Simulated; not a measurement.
# Electron–phonon scattering in MoP (P-6m2), part 2 of 3

Wanted: the electron–phonon coupling λ, α²F(ω) and the phonon-limited resistivity of MoP (P-6m2), on meshes from cheap to dear.

DFT PBE, scalar-relativistic, plane waves, PAW; PAW set soft_1.

So far. Step 2 (Relaxation): The largest force is now zero by symmetry and the largest stress component 0.0048 GPa. Step 3 (Tight relaxation): The largest force is now zero by symmetry and the largest stress component 0.0097 GPa, small enough for phonons. The relaxed cell has a = 3.241, c = 3.194 Å (conventional setting).

### 4. Resistivity: q 3×3×2, k 9×9×8, scattering 12×12×12

Phonons, couplings and the Boltzmann equation in one run.

File input.yaml:

```yaml
crystal:
  lattice:
    - [3.2412405761, 0.0, 0.0]
    - [-1.620620288, 2.8069966787, 0.0]
    - [0.0, 0.0, 3.1943006622]
  atoms:
    - { symbol: Mo, position: [0.0, 0.0, 0.0] }
    - { symbol: P, position: [0.3333333333, 0.6666666667, 0.5] }
kpoints:
  mp_grid: { grid: [9, 9, 8] }
hamiltonian:
  xc: pbe
  pseudopotentials: { kind: paw, paw: { folder: soft_1 } }
scf:
  occupations: { method: methfessel_paxton, width: 0.2 }
output:
  eigenvalues: true
phonons:
  method: dfpt
  qmesh: [3, 3, 2]
  temperatures: { t_max: 1000, t_step: 50 }
  qpath:
    path:
      - [[0.0, 0.0, 0.0], [0.5, 0.0, 0.0], [0.33333333, 0.33333333, 0.0], [0.0, 0.0, 0.0], [0.0, 0.0, 0.5], [0.5, 0.0, 0.5], [0.33333333, 0.33333333, 0.5], [0.0, 0.0, 0.5]]
      - [[0.5, 0.0, 0.5], [0.5, 0.0, 0.0]]
    npoints: 6
  electrical_resistivity:
    mesh: [12, 12, 12]
    temperatures: [20.0, 50.0, 80.0, 100.0, 150.0, 200.0, 273.0, 300.0, 400.0, 500.0, 600.0, 800.0]
  superconductivity: { mesh: [12, 12, 12] }
```

Command:

```
$ dft run input.yaml --threads 16 --pin off --max-ram 92160MiB --backend cuda --events-out ev --progress --plain --runs-dir out --max-vram 78GiB
```

Numbers of over 12 decimals in the logs are rounded to 6 here.

The program printed:

```text
[...]
Crystal: 2 atoms, lattice volume = 29.062 Å³
Basis set: ecut = 420 eV, 575 PW (Γ), exchange–correlation on 48×48×48 points (8 copies of the dense FFT grid, shifted against one another)
Bands: 14, of which v1, the nominal top of the filled ones, is band 10 counted from 1 (9 counted from 0)
Symmetry: 12 space group operations
k-points: 60 of 648 (time reversal used)
[...]
SCF iter   1: F=—  HF=-5714.070439 eV  |F-HF|=—  |Δ(HF+E_count)|=         —  Δρ=9.53e-2  dr2=3.87e0  ethr=3.10e-3  ⟨swp⟩=5.1  Hψ=5038  notcnv=0
[...]
SCF iter   2: F=—  HF=-5713.186388 eV  |F-HF|=—  |Δ(HF+E_count)|=   8.84e-1  S|Δr|=    0.00e0  Δρ=3.54e-2  dr2=4.16e-1  ethr=3.10e-3  ⟨swp⟩=2.3  Hψ=2059  notcnv=0
[...]
SCF iter   9: F=-5713.099252 eV  HF=-5713.099252 eV  |F-HF|=0.00e0  |Δ(HF+E_count)|=  2.00e-11  S|Δr|=    0.00e0  Δρ=3.18e-8  dr2=1.66e-13  ethr=1.00e-12  ⟨swp⟩=5.5  Hψ=3768  notcnv=0
SCF 1 converged in 9 iterations: F = -5713.099252 eV  dr2 = 1.66e-13
[...]
phonons: the bands overlap, so this run is a metal and interpolates without the dipole-dipole term. If the crystal is really an insulator or semiconductor, its LO-TO splitting is missing
[...]
NSCF: frozen V_eff on 60 k-points, pencils in batches of 32, up to order 56
[...]
NSCF: frozen V_eff on 60 k-points
[...]
DFPT response loops at q = (0, 0, 0) (fractional): preconditioner auto → Kerker (q_TF=auto, 2.542 Å⁻¹) (partly filled bands, converged f_vac=0.000); β = 1.00, the filter's whole step (`scf.mixing.beta` (0.50) is not read by the response loops under this deck's `scf.mixing.preconditioner`; to damp them name `kerker` or `kerker_dos`, under which they read `scf.mixing.beta`, and type it under 1.00, their step now; both keys bind the ground state too); Anderson in place of MSR1; while a model of the screening serves, it and β = 1 on shorter waves in the place of filter and β
[...]
SCF iter   1: F=—  HF=-5714.070439 eV  |F-HF|=—  |Δ(HF+E_count)|=         —  Δρ=9.53e-2  dr2=3.87e0  ethr=3.10e-3  ⟨swp⟩=5.1  Hψ=5038  notcnv=0
SCF iter   2: F=—  HF=-5713.186388 eV  |F-HF|=—  |Δ(HF+E_count)|=   8.84e-1  S|Δr|=    0.00e0  Δρ=3.54e-2  dr2=4.16e-1  ethr=3.10e-3  ⟨swp⟩=2.3  Hψ=2059  notcnv=0
[...]
SCF 2 converged in 9 iterations: F = -5713.099252 eV  dr2 = 1.52e-13
[...]
SCF converged after 9 iterations
[...]
mean free path at 80 K (of a tensor a third of its trace): 161 nm by what each carries, 129 by the Fermi surface alone
  Hall coefficient in a weak field at 80 K (a third of the trace): -1.986e-10 m³/C (how far it moves between the two finest meshes is not known); by each state's relaxation time: -1.958e-10 m³/C; by a constant relaxation time: -4.312e-11 m³/C
[...]
the resistivity times a path that all electrons share, by the Fermi surface of the deck's mesh alone (a third of the trace): 1.170e-15 Ω·m²
  not converged in the mesh (λ; λ_tr; the resistivity at 20 K by 30.37 %; the resistivity at 50 K by 49.80 %; the resistivity at 80 K by 61.87 %; the resistivity at 100 K by 63.31 %; the resistivity at 150 K by 63.31 %; the resistivity at 200 K by 63.67 %; the resistivity at 273 K by 65.12 %; the resistivity at 300 K by 65.64 %; the resistivity at 400 K by 67.46 %; the resistivity at 500 K by 67.66 %; the resistivity [...]
  vibrations of 18 cells: unjudged by the run; compare a larger repeat
  the changes of the potential over all sites missed a rigid shift's by 0.00 % (the site terms' by 0.04 %)
  between the force constants' wavevectors the phonons are obtained by Fourier interpolation alone: along a vector of fewer than three repeats the shortest translation of the supercell is 6.389 Å, and under 7.500 Å the phonon self-energy is left out by default: enlarge phonons.supercell (under dfpt, phonons.qmesh)
--- Superconductivity: potentials and phonons of a 3×3×2 supercell ---
           mesh         λ    ħω_log (meV)  μ* declared at (meV)
       12×12×12    0.2714          27.426               32.287
          6×6×6    0.2386          27.235               31.891
          3×3×3    0.3360          28.395               32.853
  λ by the species' shares of the modes' patterns: Mo 0.1722, P 0.0992
  with the Fermi level up to 53.8 meV (the hardest mode) off, states and modes as they are: density of states 0.3789 to 0.4205 /eV of one spin and cell, λ 0.2665 to 0.2747
  transition temperature on the deck's mesh (K), isotropic and anisotropic, restricted to the Fermi surface (FSR) and over the full bandwidth (FBW), and the last with the density of states resolved in a narrower window:
        μ*   McMillan   Allen–Dynes      iso. FSR      iso. FBW    aniso. FSR    aniso. FBW  narrow window
      0.08      0.157         0.159         0.146         0.146         0.300         0.300          0.299
      0.10      0.051         0.052    none_found    none_found         0.142         0.142          0.142
      0.12      0.011         0.011    none_found    none_found    none_found    none_found     none_found
      0.13      0.004         0.004    none_found    none_found    none_found    none_found     none_found
      0.14      0.001         0.001    none_found    none_found    none_found    none_found     none_found
      0.16      0.000         0.000    none_found    none_found    none_found    none_found     none_found
      0.20      0.000         0.000    none_found    none_found    none_found    none_found     none_found
  none_found: no transition down to 0.1 K
  isotope coefficients −∂ln Tc/∂ln M under μ* = 0.13, the force constants as they are, of the isotropic transitions restricted to the Fermi surface and over the full bandwidth: Mo - and -, P - and -
  gaps at the Fermi level over the full bandwidth under μ* = 0.1, 0.036 K: 0.001 to 0.035 meV
  not converged in the mesh (λ): between neighbouring meshes, the two finest first, λ moves by 12.08 % and 40.83 % and the anisotropic transition temperature over the full bandwidth at μ* = 0.13 by nothing (neither mesh has one) and (not known); converged means that the two finest part by at most 2.00 % and 5.00 %
  vibrations of 18 cells: unjudged by the run; compare a larger repeat
[...]
```

Wall time 10 s (1 × NVIDIA GB200 with 16 threads of Arm Neoverse V2, shared host); peak memory 1.1 GiB.

The column dr2 measures how far the density is from self-consistency, as an energy; F and HF (Harris–Foulkes) agree once it is small.

This step gave:

- zero-point energy: 0.1038 eV/cell
- share of imaginary modes in the plain interpolation between solved wavevectors: 0
- highest frequency, solved or plainly interpolated: 433.6 cm⁻¹
- Debye temperature (second moment): 552 K
- resistivity at 300 K: 11.88 μΩ cm, mean of the axes
- coupling constant λ: 0.2714
- density of states at the Fermi level: 0.3986 states/eV a spin and cell
- log mean phonon energy ħω_log: 27.43 meV
- transport coupling constant λ_tr: 0.3147, 0.3147, 0.3315 (xx, yy, zz)
- Drude plasma energy: 4.985, 4.985, 6.048 eV (xx, yy, zz)
- resistivity times mean free path: 13.05, 13.05, 8.988 × 10⁻¹⁶ Ω m² (xx, yy, zz)
- second-moment phonon energy ħω₂: 32.29 meV
- coupling λ by branch: 0.0924, 0.0542, 0.0396, 0.0281, 0.0233, 0.0339 (branches by rank of frequency)

Some points of the scattering mesh along the symmetry lines, up to three branches each (those of largest λ), at most 39 rows; the frequencies are those of the scattering step, which can differ from the solved and plainly interpolated ones; single rows converge slowly. Mode couplings:

```csv
q1,q2,q3,branch,ħω (meV),λ_q,half width (meV)
0.3333,0,0,3,25.7,0.096,0.0794
0.3333,0,0,4,43.87,0.0438,0.106
0.3333,0,0,6,52.99,0.0512,0.18
0.3333,0.3333,0,1,20.6,0.3,0.16
0.3333,0.3333,0,2,24.47,0.0754,0.0566
0.3333,0.3333,0,3,25.93,0.109,0.0914
0,0,0.3333,4,41.27,0.0264,0.0563
0,0,0.3333,5,41.27,0.0264,0.0563
0,0,0.3333,6,52.26,0.0805,0.275
0.25,0,0.5,1,21.13,0.0814,0.0455
0.25,0,0.5,4,38.68,0.0226,0.0423
0.25,0,0.5,6,50.71,0.0434,0.14
0.4167,0.1667,0.5,1,22.02,0.0931,0.0565
0.4167,0.1667,0.5,2,26.75,0.0818,0.0733
0.4167,0.1667,0.5,6,47.66,0.0203,0.0577
0.0833,0.0833,0.5,1,22.77,0.0246,0.016
0.0833,0.0833,0.5,3,32.1,0.0161,0.0207
0.0833,0.0833,0.5,6,52.31,0.0548,0.188
0.5,0,0.3333,1,22.74,0.161,0.104
0.5,0,0.3333,2,23.99,0.0534,0.0385
0.5,0,0.3333,5,46.32,0.0266,0.0714
0.5,0,0,2,23.69,0.0626,0.044
0.5,0,0,3,29,0.12,0.126
0.5,0,0,4,42.05,0.0494,0.109
```

By its own test the run is not converged in the mesh. λ = 0.271 and 11.9 μΩ cm at 300 K. The run's own test puts 66 % between its two finest meshes on the component of the resistivity at 300 K that moves most, so it is not converged. By the run's own test λ moves by 12 % between its two finest scattering meshes.

### 5. Resistivity: q 3×3×3, k 9×9×9, scattering 18×18×12

The next rung changes the q mesh, which sets the reach of the force constants and couplings; the k mesh of the density and its response; the scattering mesh, which samples the Fermi surface; the phonon self-energy between the q points, now taken in.

input.yaml, the sections that differ from step 4:

```yaml
kpoints:
  mp_grid: { grid: [9, 9, 9] }
phonons:
  method: dfpt
  qmesh: [3, 3, 3]
  temperatures: { t_max: 1000, t_step: 50 }
  qpath:
    path:
      - [[0.0, 0.0, 0.0], [0.5, 0.0, 0.0], [0.33333333, 0.33333333, 0.0], [0.0, 0.0, 0.0], [0.0, 0.0, 0.5], [0.5, 0.0, 0.5], [0.33333333, 0.33333333, 0.5], [0.0, 0.0, 0.5]]
      - [[0.5, 0.0, 0.5], [0.5, 0.0, 0.0]]
    npoints: 6
  electrical_resistivity:
    mesh: [18, 18, 12]
    temperatures: [20.0, 50.0, 80.0, 100.0, 150.0, 200.0, 273.0, 300.0, 400.0, 500.0, 600.0, 800.0]
  superconductivity: { mesh: [18, 18, 12] }
# crystal, hamiltonian, scf, output: as in step 4
```

The program printed:

```text
[...]
Crystal: 2 atoms, lattice volume = 29.062 Å³
Basis set: ecut = 420 eV, 575 PW (Γ), exchange–correlation on 48×48×48 points (8 copies of the dense FFT grid, shifted against one another)
Bands: 14, of which v1, the nominal top of the filled ones, is band 10 counted from 1 (9 counted from 0)
Symmetry: 12 space group operations
k-points: 60 of 729 (time reversal used)
[...]
0.13      0.003         0.003    none_found    none_found    none_found    none_found     none_found
      0.14      0.001         0.001    none_found    none_found    none_found    none_found     none_found
      0.16      0.000         0.000    none_found    none_found    none_found    none_found     none_found
      0.20      0.000         0.000    none_found    none_found    none_found    none_found     none_found
  none_found: no transition down to 0.1 K
[...]
vibrations of 27 cells: unjudged by the run; compare a larger repeat
[...]
[key lines of the parts left out:]
SCF converged after 9 iterations
```

Run time: 18 s. Hardware: 1 × NVIDIA GB200 with 16 threads; peak memory 2.2 GiB.

This step gave:

```yaml
zero_point_energy: 0.1043 eV/cell
highest_frequency_solved_or_plainly_interpolated: 434 cm⁻¹
debye_temperature_second_moment: 554 K
resistivity_at_300_k: 11.4 μΩ cm, mean of the axes
coupling_constant_lambda: 0.2678
density_of_states_at_the_fermi_level: 0.4036 states/eV a spin and cell
log_mean_phonon_energy_omega_log: 27.99 meV
transport_coupling_constant_lambda_tr: 0.3087, 0.3087, 0.3364 (xx, yy, zz)
drude_plasma_energy: 5.056, 5.056, 6.029 eV (xx, yy, zz)
resistivity_times_mean_free_path: 12.73, 12.73, 9.095 × 10⁻¹⁶ Ω m² (xx, yy, zz)
second_moment_phonon_energy_omega: 32.83 meV
coupling_lambda_by_branch: 0.0891, 0.0565, 0.0353, 0.0266, 0.0224, 0.0378 (branches by rank of frequency)
```

By its own test the run is not converged in the mesh. λ = 0.268 and 11.4 μΩ cm at 300 K, against 0.271 and 11.9 in the run with q 3×3×2, k 9×9×8, scattering 12×12×12 (-1.3 % and -4.0 %). The run's own test puts 65 % between its two finest meshes on the component of the resistivity at 300 K that moves most, more than that change. By the run's own test λ moves by 13 % between its two finest scattering meshes.

### 6. Coupling and resistivity: q 6×6×4, k 12×12×12, scattering 24×24×16

The next rung changes the q mesh, which sets the reach of the force constants and couplings; the k mesh of the density and its response; the scattering mesh, which samples the Fermi surface.

input.yaml, the sections that differ from step 5:

```yaml
kpoints:
  mp_grid: { grid: [12, 12, 12] }
phonons:
  method: dfpt
  qmesh: [6, 6, 4]
  temperatures: { t_max: 1000, t_step: 50 }
  qpath:
    path:
      - [[0.0, 0.0, 0.0], [0.5, 0.0, 0.0], [0.33333333, 0.33333333, 0.0], [0.0, 0.0, 0.0], [0.0, 0.0, 0.5], [0.5, 0.0, 0.5], [0.33333333, 0.33333333, 0.5], [0.0, 0.0, 0.5]]
      - [[0.5, 0.0, 0.5], [0.5, 0.0, 0.0]]
    npoints: 6
  electrical_resistivity:
    mesh: [24, 24, 16]
    temperatures: [20.0, 50.0, 80.0, 100.0, 150.0, 200.0, 273.0, 300.0, 400.0, 500.0, 600.0, 800.0]
  superconductivity: { mesh: [24, 24, 16] }
# crystal, hamiltonian, scf, output: as in step 5
```

The program printed:

```text
[...]
Crystal: 2 atoms, lattice volume = 29.062 Å³
Basis set: ecut = 420 eV, 575 PW (Γ), exchange–correlation on 48×48×48 points (8 copies of the dense FFT grid, shifted against one another)
Bands: 14, of which v1, the nominal top of the filled ones, is band 10 counted from 1 (9 counted from 0)
Symmetry: 12 space group operations
k-points: 133 of 1728 (time reversal used)
[...]
0.13      0.003         0.003    none_found    none_found    none_found    none_found     none_found
      0.14      0.001         0.001    none_found    none_found    none_found    none_found     none_found
      0.16      0.000         0.000    none_found    none_found    none_found    none_found     none_found
      0.20      0.000         0.000    none_found    none_found    none_found    none_found     none_found
  none_found: no transition down to 0.1 K
[...]
vibrations of 144 cells: unjudged by the run; compare a larger repeat
[...]
[key lines of the parts left out:]
SCF converged after 9 iterations
```

Wall time 76 s (1 × NVIDIA GB200 with 16 threads); peak memory 8.3 GiB.

Numbers from this step:

```yaml
zero_point_energy: 0.1046 eV/cell
highest_frequency_solved_or_plainly_interpolated: 436.7 cm⁻¹
debye_temperature_second_moment: 555 K
resistivity_at_300_k: 11.3 μΩ cm, mean of the axes
coupling_constant_lambda: 0.2663
density_of_states_at_the_fermi_level: 0.4005 states/eV a spin and cell
log_mean_phonon_energy_omega_log: 27.88 meV
transport_coupling_constant_lambda_tr: 0.3072, 0.3072, 0.327 (xx, yy, zz)
drude_plasma_energy: 5.08, 5.08, 5.922 eV (xx, yy, zz)
resistivity_times_mean_free_path: 12.73, 12.73, 9.142 × 10⁻¹⁶ Ω m² (xx, yy, zz)
second_moment_phonon_energy_omega: 32.80 meV
coupling_lambda_by_branch: 0.0894, 0.0557, 0.0356, 0.0265, 0.0216, 0.0377 (branches by rank of frequency)
```

By its own test the run is not converged in the mesh. λ = 0.266 and 11.3 μΩ cm at 300 K, against 0.268 and 11.4 in the run with q 3×3×3, k 9×9×9, scattering 18×18×12 (-0.6 % and -0.9 %).

### 7. Electron–phonon run: q 6×6×4, k 18×18×16, scattering 30×30×24

The next rung changes the k mesh of the density and its response; the scattering mesh, which samples the Fermi surface.

Changes to input.yaml since step 6:

```diff
@@ -9,3 +9,3 @@
 kpoints:
-  mp_grid: { grid: [12, 12, 12] }
+  mp_grid: { grid: [18, 18, 16] }
 hamiltonian:
@@ -27,4 +27,4 @@
   electrical_resistivity:
-    mesh: [24, 24, 16]
+    mesh: [30, 30, 24]
     temperatures: [20.0, 50.0, 80.0, 100.0, 150.0, 200.0, 273.0, 300.0, 400.0, 500.0, 600.0, 800.0]
-  superconductivity: { mesh: [24, 24, 16] }
+  superconductivity: { mesh: [30, 30, 24] }
```

The program printed:

```text
[...]
Crystal: 2 atoms, lattice volume = 29.062 Å³
Basis set: ecut = 420 eV, 575 PW (Γ), exchange–correlation on 48×48×48 points (8 copies of the dense FFT grid, shifted against one another)
Bands: 14, of which v1, the nominal top of the filled ones, is band 10 counted from 1 (9 counted from 0)
Symmetry: 12 space group operations
k-points: 333 of 5184 (time reversal used)
[...]
0.20      0.000         0.000    none_found    none_found    none_found    none_found     none_found
  none_found: no transition down to 0.1 K
[...]
converged in the mesh: between neighbouring meshes, the two finest first, λ moves by 0.12 % and the anisotropic transition temperature over the full bandwidth at μ* = 0.13 by nothing (neither mesh has one); converged means that the two finest part by at most 2.00 % and 5.00 %
  vibrations of 144 cells: unjudged by the run; compare a larger repeat
[...]
[key lines of the parts left out:]
SCF converged after 9 iterations
```

The job ended after 1.8 min (1 × NVIDIA GB200 with 16 threads; peak memory 8.2 GiB).

Numbers from this step:

```
zero-point energy                                 : 0.1049 eV/cell
highest frequency, solved or plainly interpolated : 431.5 cm⁻¹
Debye temperature (second moment)                 : 556 K
resistivity at 300 K                              : 11.37 μΩ cm, mean of the axes
coupling constant λ                               : 0.2695
density of states at the Fermi level              : 0.3983 states/eV a spin and cell
log mean phonon energy ħω_log                     : 27.81 meV
transport coupling constant λ_tr                  : 0.3085, 0.3085, 0.3325 (xx, yy, zz)
Drude plasma energy                               : 5.088, 5.088, 5.917 eV (xx, yy, zz)
resistivity times mean free path                  : 12.74, 12.74, 9.124 × 10⁻¹⁶ Ω m² (xx, yy, zz)
second-moment phonon energy ħω₂                   : 32.72 meV
coupling λ by branch                              : 0.0914, 0.0565, 0.0357, 0.0262, 0.0217, 0.0381 (branches by rank of frequency)
```

The Eliashberg function α²F has structure finer than the step of the table below, so its rows give means over 2 meV, whole bins alone (the curve runs from 0.21 to 53.5 meV). Peaks (meV: height): α²F 21.6: 0.410, 26.6: 0.187, 30.8: 0.0846, 46.4: 0.315, 49.3: 0.304; α²F tr 21.6: 0.591, 26.6: 0.249, 46.4: 0.437, 49.3: 0.359.

Eliashberg function α²F against phonon energy; means over each step:

```csv
phonon energy (meV),α²F,α²F tr
2,6.9e-5,0
4,4.1e-4,6.6e-5
6,9.5e-4,3.0e-4
8,0.00182,8.7e-4
10,0.00417,0.00324
12,0.00879,0.00823
14,0.0173,0.0171
16,0.0364,0.0373
18,0.0637,0.0714
20,0.131,0.171
22,0.247,0.343
24,0.166,0.206
26,0.134,0.175
28,0.119,0.163
30,0.0561,0.0686
32,0.0361,0.0449
34,8.4e-4,5.8e-4
36,1.2e-4,6.0e-5
38,0.00282,0.00195
40,0.0185,0.0143
42,0.0786,0.0814
44,0.152,0.148
46,0.220,0.270
48,0.137,0.153
50,0.238,0.242
52,0.157,0.0893
```

By its own test the run is not converged in the mesh. λ = 0.270 and 11.4 μΩ cm at 300 K, against 0.266 and 11.3 in the run with q 6×6×4, k 12×12×12, scattering 24×24×16 (+1.2 % and +0.6 %).

(Continued in part 3 of 3.)

[Logs are printed without paths, hosts, clocks, repeated set-up lines and the standing remarks that a program may print on its own settings, such as how far it seeks lower states.]

[Hosts, paths, dates, database ids (printed as entryN), source tags and the programs' standing remarks are cut or masked in the printed files.]
